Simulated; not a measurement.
## SrCrO3 (Pm-3m): phonons and vibrational spectra

How does SrCrO3 (Pm-3m) vibrate, and is this structure a minimum?

Method: DFT PBEsol, scalar-relativistic, plane waves, PAW; PAW set soft_1.

Most raw output is cut from this account.

**1. The structure**

It takes space group Pm-3m (No. 221, cubic). The conventional cell has a = 3.893 Å, b = 3.893 Å, c = 3.893 Å, α = 90.00°, β = 90.00°, γ = 90.00°. Sr has 12 O at 2.75 Å nearest. Nearest to Cr lie 6 O at 1.95 Å. Nearest to O lie 2 Cr at 1.95 Å and 4 Sr at 2.75 Å. Farther neighbours and most contacts between anions are not listed.

**2. A magnetic order at the starting cell, 5 atoms**

Phonons depend on the magnetic state, so simple orders are compared first, at the starting cell. This run starts ferromagnetic.

Contents of input.yaml:

```yaml
crystal:
  lattice:
    - [3.893204, 0.0, 0.0]
    - [0.0, 3.893204, 0.0]
    - [0.0, 0.0, 3.893204]
  atoms:
    - { symbol: Sr, position: [0.5, 0.5, 0.5] }
    - { symbol: Cr, position: [0.0, 0.0, 0.0], spin: 3.0 }
    - { symbol: O, position: [0.5, 0.0, 0.0] }
    - { symbol: O, position: [0.0, 0.5, 0.0] }
    - { symbol: O, position: [0.0, 0.0, 0.5] }
kpoints:
  mp_grid: { grid: [8, 8, 8] }
hamiltonian:
  xc: pbesol
  pseudopotentials: { kind: paw, paw: { folder: soft_1 }, xc_functional: pbe }
scf:
  occupations: { method: gaussian, width: 0.05 }
  max_iter: 100
output:
  forces: true
  stress: true
  eigenvalues: true
  populations: true
magnetization:
  spin_polarized: true
```

Run with:

```sh
$ dft run input.yaml --threads 4 --pin off --max-ram 10240MiB --backend cpu --events-out ev --progress --plain --runs-dir out
```

Run time: 3.3 s. Hardware: 4 threads of Arm Neoverse V1, shared host; peak memory 0.41 GiB; 12 s of CPU time.

This step gave:

```
magnetization          : 2.000 μB
absolute magnetization : 2.099 μB
site moments           : 0.002450, 1.602, 0.01864, 0.01864, 0.01864 μB
pressure               : -12.79 GPa
volume per atom        : 11.80 Å³
gap on the k-mesh      : 0 eV
```

The cell carries a net spin moment of 2.00 μB and an absolute one of 2.10 μB.

**3. A magnetic order at the starting cell, 10 atoms**

Phonons depend on the magnetic state, so simple orders are compared first, at the starting cell. This run starts antiferromagnetic, q = (0.5, 0.5, 0.5).

System of this step: SrCrO3 (Pm-3m). The structure is cubic, space group Pm-3m (No. 221). The conventional cell has a = 3.893 Å, b = 3.893 Å, c = 3.893 Å, α = 90.00°, β = 90.00°, γ = 90.00°. Sr has 12 O at 2.75 Å nearest. Cr has 6 O at 1.95 Å nearest. Nearest to O lie 2 Cr at 1.95 Å and 4 Sr at 2.75 Å. Farther neighbours and most contacts between anions are not listed.

input.yaml, the sections that differ from step 2:

```yaml
crystal:
  lattice:
    - [3.893204, 3.893204, 0.0]
    - [3.893204, 0.0, 3.893204]
    - [3.893204, 0.0, -3.893204]
  atoms:
    - { symbol: Sr, position: [0.5, 0.25, 0.75] }
    - { symbol: Sr, position: [0.5, 0.75, 0.25] }
    - { symbol: Cr, position: [0.0, 0.0, 0.0], spin: 3.0 }
    - { symbol: Cr, position: [0.0, 0.5, 0.5], spin: -3.0 }
    - { symbol: O, position: [0.0, 0.25, 0.25] }
    - { symbol: O, position: [0.0, 0.75, 0.75] }
    - { symbol: O, position: [0.5, 0.75, 0.75] }
    - { symbol: O, position: [0.5, 0.25, 0.25] }
    - { symbol: O, position: [0.0, 0.25, 0.75] }
    - { symbol: O, position: [0.0, 0.75, 0.25] }
# kpoints, hamiltonian, scf, output, magnetization: as in step 2
```

The job ended after 7.6 s (4 threads; peak memory 0.65 GiB).

The cell carries a net spin moment of 0.00 μB and an absolute one of 3.73 μB, so the moments cancel.

**4. A magnetic order at the starting cell, 10 atoms (run 2)**

Phonons depend on the magnetic state, so simple orders are compared first, at the starting cell. This run starts antiferromagnetic, q = (0, 0, 0.5).

input.yaml, the sections that differ from step 3:

```yaml
crystal:
  lattice:
    - [3.893204, 0.0, 0.0]
    - [0.0, 3.893204, 0.0]
    - [0.0, 0.0, 7.786408]
  atoms:
    - { symbol: Sr, position: [0.5, 0.5, 0.25] }
    - { symbol: Sr, position: [0.5, 0.5, 0.75] }
    - { symbol: Cr, position: [0.0, 0.0, 0.0], spin: 3.0 }
    - { symbol: Cr, position: [0.0, 0.0, 0.5], spin: -3.0 }
    - { symbol: O, position: [0.5, 0.0, 0.0] }
    - { symbol: O, position: [0.5, 0.0, 0.5] }
    - { symbol: O, position: [0.0, 0.5, 0.0] }
    - { symbol: O, position: [0.0, 0.5, 0.5] }
    - { symbol: O, position: [0.0, 0.0, 0.25] }
    - { symbol: O, position: [0.0, 0.0, 0.75] }
kpoints:
  mp_grid: { grid: [8, 8, 4] }
# hamiltonian, scf, output, magnetization: as in step 3
```

The job ended after 13 s (4 threads; peak memory 0.71 GiB; 49 s of CPU time).

The cell carries a net spin moment of 0.00 μB and an absolute one of 3.88 μB, so the moments cancel.

**5. The orders compared**

An antiferromagnetic start is carried into the relaxation if it ends more than 3 meV per atom below the ferromagnetic start.

Numbers from this step:

| Item | Value |
| --- | --- |
| start carried on | antiferromagnetic, q = (0.5, 0.5, 0.5) |

Orders, by row:

```
                        starting order  atoms  energy from the first start (meV/atom)  largest moment (μB)  gap on mesh (eV)  net moment of the cell (μB)  order kept
                         ferromagnetic      5                                       0                  1.6                 0                            2         yes
antiferromagnetic, q = (0.5, 0.5, 0.5)     10                                     -21                 1.46                 0                            0         yes
    antiferromagnetic, q = (0, 0, 0.5)     10                                     -17                 1.51                 0                            0         yes
```

The start carried on is the antiferromagnetic, q = (0.5, 0.5, 0.5) one.

**6. Rough relaxation**

A rough relaxation comes first, because large forces or stress need no tight tolerances yet.

input.yaml, the sections that differ from step 4:

```yaml
crystal:
  lattice:
    - [3.893204, 3.893204, 0.0]
    - [3.893204, 0.0, 3.893204]
    - [3.893204, 0.0, -3.893204]
  atoms:
    - { symbol: Sr, position: [0.5, 0.25, 0.75] }
    - { symbol: Sr, position: [0.5, 0.75, 0.25] }
    - { symbol: Cr, position: [0.0, 0.0, 0.0], spin: 1.6 }
    - { symbol: Cr, position: [0.0, 0.5, 0.5], spin: -1.6 }
    - { symbol: O, position: [0.0, 0.25, 0.25] }
    - { symbol: O, position: [0.0, 0.75, 0.75] }
    - { symbol: O, position: [0.5, 0.75, 0.75] }
    - { symbol: O, position: [0.5, 0.25, 0.25] }
    - { symbol: O, position: [0.0, 0.25, 0.75] }
    - { symbol: O, position: [0.0, 0.75, 0.25] }
kpoints:
  mp_grid: { grid: [6, 6, 6] }
scf:
  occupations: { method: gaussian, width: 0.1 }
relax:
  adjacent_minimum: "off"
  f_tol: 0.05
  max_steps: 80
  cell: { stress_tol: 0.5 }
# hamiltonian, output, magnetization: as in step 4
```

The job ended after 17 s (4 threads; peak memory 0.59 GiB; 65 s of CPU time).

Step by step:

```
step  energy less that of the first step (eV)  largest force component (eV/Å)  pressure (GPa)  volume (Å³)
   1                                   0.0000                          0.0000          -13.96       118.02
   2                                  -0.4614                          0.0000           -3.36       110.17
   3                                  -0.4882                          0.0000            0.55       107.90
   4                                  -0.4878                          0.0000           -0.02       108.21
  5*                                  -0.4713                          0.0000           -0.30       108.21
```

Relaxation steps marked * repeat the geometry before them on a plane-wave basis chosen anew for their cell, so energy and pressure can jump there.

Forces are held to the 48 operations that the run works with; a distortion that breaks them can't arise in this run.

```
     cell as run  before  after  change
           a (Å)   5.506  5.349  -2.9 %
           b (Å)   5.506  5.349  -2.9 %
           c (Å)   5.506  5.349  -2.9 %
volume (Å³/atom)   11.80  10.82  -8.3 %
```

Numbers from this step:

* absolute magnetization: 3.393 μB
* pressure: -0.2966 GPa
* volume per atom: 10.82 Å³

In this step the volume went from 11.80 to 10.82 Å³/atom.

**7. Bringing the structure to rest**

The cell and atoms are relaxed, since residual forces and stress would shift the frequencies.

input.yaml, the sections that differ from step 6:

```yaml
crystal:
  lattice:
    - [3.7821955608, 3.7821955608, 0.0]
    - [3.7821955608, 0.0, 3.7821955608]
    - [3.7821955608, 0.0, -3.7821955608]
  atoms:
    - { symbol: Sr, position: [0.5, 0.25, 0.75] }
    - { symbol: Sr, position: [0.5, 0.75, 0.25] }
    - { symbol: Cr, position: [0.0, 0.0, 0.0], spin: 1.43 }
    - { symbol: Cr, position: [0.0, 0.5, 0.5], spin: -1.43 }
    - { symbol: O, position: [0.0, 0.25, 0.25] }
    - { symbol: O, position: [0.0, 0.75, 0.75] }
    - { symbol: O, position: [0.5, 0.75, 0.75] }
    - { symbol: O, position: [0.5, 0.25, 0.25] }
    - { symbol: O, position: [0.0, 0.25, 0.75] }
    - { symbol: O, position: [0.0, 0.75, 0.25] }
kpoints:
  mp_grid: { grid: [10, 10, 10] }
relax:
  adjacent_minimum: "off"
  f_tol: 0.005
  max_steps: 80
  cell: { stress_tol: 0.05 }
# hamiltonian, scf, output, magnetization: as in step 6
```

The job ended after 33 s (4 threads; peak memory 0.74 GiB).

Little changed from the start: no atom moved by 0.005 Å and no cell edge by 0.1 %.

Numbers from this step:

```yaml
absolute_magnetization: 3.399 μB
pressure: -0.007024 GPa
volume_per_atom: 10.81 Å³
```

In this step the volume went from 10.82 to 10.81 Å³/atom.

**8. Relaxing to small forces for the phonons**

Phonons need a cell at rest on their own settings, so the relaxation is repeated with tight tolerances on forces and stress on the k mesh and occupations of the first response run.

input.yaml, the sections that differ from step 7:

```yaml
crystal:
  lattice:
    - [3.780485576, 3.780485576, 0.0]
    - [3.780485576, 0.0, 3.780485576]
    - [3.780485576, 0.0, -3.780485576]
  atoms:
    - { symbol: Sr, position: [0.5, 0.25, 0.75] }
    - { symbol: Sr, position: [0.5, 0.75, 0.25] }
    - { symbol: Cr, position: [0.0, 0.0, 0.0], spin: 1.44 }
    - { symbol: Cr, position: [0.0, 0.5, 0.5], spin: -1.44 }
    - { symbol: O, position: [0.0, 0.25, 0.25] }
    - { symbol: O, position: [0.0, 0.75, 0.75] }
    - { symbol: O, position: [0.5, 0.75, 0.75] }
    - { symbol: O, position: [0.5, 0.25, 0.25] }
    - { symbol: O, position: [0.0, 0.25, 0.75] }
    - { symbol: O, position: [0.0, 0.75, 0.25] }
kpoints:
  mp_grid: { grid: [12, 12, 12] }
scf:
  occupations: { method: gaussian, width: 0.15 }
relax:
  adjacent_minimum: "off"
  f_tol: 0.001
  max_steps: 60
  cell: { stress_tol: 0.01 }
# hamiltonian, output, magnetization: as in step 7
```

Wall time 51 s (4 threads); peak memory 0.86 GiB; 3.3 min of CPU time.

Little changed from the start: no atom moved by 0.005 Å and no cell edge by 0.1 %.

Numbers from this step:

```
absolute magnetization : 3.401 μB
pressure               : 0.001145 GPa
```

The forces vanish by symmetry and the pressure is 0.001 GPa, within the tolerances set. The cell now holds 10.81 Å³/atom.

**9. Modes at Γ**

The zone centre is the only wavevector solved here; it holds the modes that light can see, as far as symmetry allows. No field response is asked, since the mesh shows no gap.

input.yaml, the sections that differ from step 8:

```yaml
crystal:
  lattice:
    - [3.7807521602, 3.7807521602, 0.0]
    - [3.7807521602, 0.0, 3.7807521602]
    - [3.7807521602, 0.0, -3.7807521602]
  atoms:
    - { symbol: Sr, position: [0.5, 0.25, 0.75] }
    - { symbol: Sr, position: [0.5, 0.75, 0.25] }
    - { symbol: Cr, position: [0.0, 0.0, 0.0], spin: 1.44 }
    - { symbol: Cr, position: [0.0, 0.5, 0.5], spin: -1.44 }
    - { symbol: O, position: [0.0, 0.25, 0.25] }
    - { symbol: O, position: [0.0, 0.75, 0.75] }
    - { symbol: O, position: [0.5, 0.75, 0.75] }
    - { symbol: O, position: [0.5, 0.25, 0.25] }
    - { symbol: O, position: [0.0, 0.25, 0.75] }
    - { symbol: O, position: [0.0, 0.75, 0.25] }
output:
  eigenvalues: true
  populations: true
phonons:
  method: dfpt
# kpoints, hamiltonian, scf, magnetization: as in step 8
# relax: removed
```

Wall time 42 min (4 threads); peak memory 8.5 GiB; 2.7 h of CPU time.

Numbers from this step:

```yaml
sum_rule_residual_before_enforcement: 4.83e-5 eV/Å²
highest_optical_mode_at_the_zone_centre_no_lo_to_term: 668.9 cm⁻¹
lowest_optical_zone_centre_mode: 124.3 cm⁻¹
```

Patterns of degenerate modes are one choice out of their space. Modes at Γ, with each element's share of the kinetic energy:

```
mode  frequency (cm⁻¹)  Sr %  Cr %  O %
   1               0.0    47    28   26
   2               0.0    47    28   26
   3               0.0    47    28   26
   4             124.3     0     0  100
   5             124.3     0     0  100
   6             124.3     0     0  100
   7             152.1   100     0    0
   8             152.1   100     0    0
   9             152.1   100     0    0
  10             169.8    53    23   24
  11             169.8    53    23   24
  12             169.8    53    23   24
  13             317.7     0     0  100
  14             317.7     0     0  100
  15             317.7     0     0  100
  16             322.5     0    49   51
  17             322.5     0    49   51
  18             322.5     0    49   51
  19             385.5     0   100    0
  20             385.5     0   100    0
  21             385.5     0   100    0
  22             453.4     0     0  100
  23             453.4     0     0  100
  24             453.4     0     0  100
  25             556.6     0     1   99
  26             556.6     0     1   99
  27             556.6     0     1   99
  28             557.9     0     0  100
  29             557.9     0     0  100
  30             668.9     0     0  100
```

Displacements in mode 6 (124.3 cm⁻¹), the largest set to 1:
```
Sr1  0.00  0.00  0.00
Sr2  0.00  0.00  0.00
Cr3  0.00  0.00  0.00
Cr4  0.00  0.00  0.00
O5   0.00  0.29 -0.54
O6   0.00 -0.29  0.54
O7  -0.29  0.00  1.00
O8   0.29  0.00 -1.00
O9   0.54 -1.00  0.00
O10 -0.54  1.00  0.00
```

Displacements in mode 21 (385.5 cm⁻¹), the largest set to 1:
```
Sr1  0.00  0.00  0.00
Sr2  0.00  0.00  0.00
Cr3  1.00 -0.01  0.00
Cr4 -1.00  0.01  0.00
O5   0.00  0.00  0.00
O6   0.00  0.00  0.00
O7   0.00  0.00  0.00
O8   0.00  0.00  0.00
O9   0.00  0.00  0.00
O10  0.00  0.00  0.00
```

Before it was imposed, the acoustic sum rule was missed by 4.8e-5 eV/Å². Small misses are needed for a sound result but don't prove that mesh and cutoff are converged. The lowest optical mode is real, 124 cm⁻¹.

**10. Isotope substitution, element O, natural mass 15.999 amu**

An isotope changes the mass and not the force constants, so no new electronic calculation is needed; the shifts show which modes move this element.

The same force constants with the mass of O changed from 15.999 to 17.999 u (phonopy, no LO-TO term). Both lists are sorted by frequency; levels can cross, so a row need not hold one and the same mode. Modes under 3 cm⁻¹ are left out. Isotope shifts, by row:

```
    q  rank  natural mass (cm⁻¹)  changed mass (cm⁻¹)
0 0 0     4                124.3                117.2
0 0 0     5                124.3                117.2
0 0 0     6                124.3                117.2
0 0 0     7                152.1                152.1
0 0 0     8                152.1                152.1
0 0 0     9                152.1                152.1
0 0 0    10                169.8                167.3
0 0 0    11                169.8                167.3
0 0 0    12                169.8                167.3
0 0 0    13                317.7                299.5
0 0 0    14                317.7                299.5
0 0 0    15                317.7                299.5
0 0 0    16                322.5                313.3
0 0 0    17                322.5                313.3
0 0 0    18                322.5                313.3
0 0 0    19                385.5                385.5
0 0 0    20                385.5                385.5
0 0 0    21                385.5                385.5
0 0 0    22                453.4                427.5
0 0 0    23                453.4                427.5
0 0 0    24                453.4                427.5
0 0 0    25                556.6                  525
0 0 0    26                556.6                  525
0 0 0    27                556.6                  525
0 0 0    28                557.9                  526
0 0 0    29                557.9                  526
0 0 0    30                668.9                630.6
```

A mode of this element alone would shift by -5.72 %. The highest zone-centre frequency without the field goes from 668.9 to 630.6 cm⁻¹ (-5.7 %). The product of the frequency ratios over all optical modes at Γ is 0.363; the product rule, (m/m′)^(3k/2) (M′/M)^(3/2) with k = 6 such atoms and M the mass of the cell, gives 0.363.

**11. Another isotope, element Sr, natural mass 87.62 amu**

The same for Sr, from 87.62 to 85.91 u.

The same force constants with the mass of Sr changed from 87.620 to 85.909 u (phonopy, no LO-TO term). Both lists are sorted by frequency; levels can cross, so a row need not hold one and the same mode. Modes under 3 cm⁻¹ are left out. Isotope shifts, by row:

```
    q  rank  natural mass (cm⁻¹)  changed mass (cm⁻¹)
0 0 0     4                124.3                124.3
0 0 0     5                124.3                124.3
0 0 0     6                124.3                124.3
0 0 0     7                152.1                153.6
0 0 0     8                152.1                153.6
0 0 0     9                152.1                153.6
0 0 0    10                169.8                170.7
0 0 0    11                169.8                170.7
0 0 0    12                169.8                170.7
0 0 0    13                317.7                317.7
0 0 0    14                317.7                317.7
0 0 0    15                317.7                317.7
0 0 0    16                322.5                322.5
0 0 0    17                322.5                322.5
0 0 0    18                322.5                322.5
0 0 0    19                385.5                385.5
0 0 0    20                385.5                385.5
0 0 0    21                385.5                385.5
0 0 0    22                453.4                453.4
0 0 0    23                453.4                453.4
0 0 0    24                453.4                453.4
0 0 0    25                556.6                556.6
0 0 0    26                556.6                556.6
0 0 0    27                556.6                556.6
0 0 0    28                557.9                557.9
0 0 0    29                557.9                557.9
0 0 0    30                668.9                668.9
```

A mode of this element alone would shift by +0.99 %. The highest zone-centre frequency without the field goes from 668.9 to 668.9 cm⁻¹ (+0.0 %). The product of the frequency ratios over all optical modes at Γ is 1.047; the product rule, (m/m′)^(3k/2) (M′/M)^(3/2) with k = 2 such atoms and M the mass of the cell, gives 1.046.

**12. Summary of results**

```yaml
space_group_after_relaxation_within_0p01_a: Pm-3m
volume_per_atom: 10.8 Å³
electronic_character: no gap on this mesh
highest_optical_mode_at_the_zone_centre_no_lo_to_term: 669 cm⁻¹
lowest_optical_zone_centre_mode: 124 cm⁻¹
imaginary_modes_at_gamma_the_only_wavevector_solved: none
net_magnetic_moment_of_the_cell_as_run: 0 μB
```

What this shows: No mode at the zone centre of the cell as run is imaginary. The optical modes at Γ span 124 to 669 cm⁻¹. No dispersion was computed. The highest mode in this list at Γ, 668.9 cm⁻¹, is mostly motion of O (100 % of the kinetic energy). The magnetic order is imposed (antiferromagnetic, q = (0.5, 0.5, 0.5), in the reciprocal basis of the primitive cell) and the runs use its cell of 10 atoms, a multiple of the chemical cell, so that Γ here also holds zone-boundary modes of the chemical cell; it can lower the symmetry of the database entry. The magnetic state is the one that the run reached from its starting moments; a lower one was not ruled out. With no gap, or one that is small against the smearing, the frequencies hang on the k mesh and the smearing, most of all near Kohn anomalies. The PAW files were made for PBE and serve the other functionals too. These are harmonic frequencies at zero temperature: anharmonic shifts, linewidths and thermal expansion are left out.

[Logs are printed without paths, hosts, clocks, repeated set-up lines and the standing remarks that a program may print on its own settings, such as how far it seeks lower states.]

[Hosts, paths, dates, database ids (printed as entryN), source tags and the programs' standing remarks are cut or masked in the printed files.]
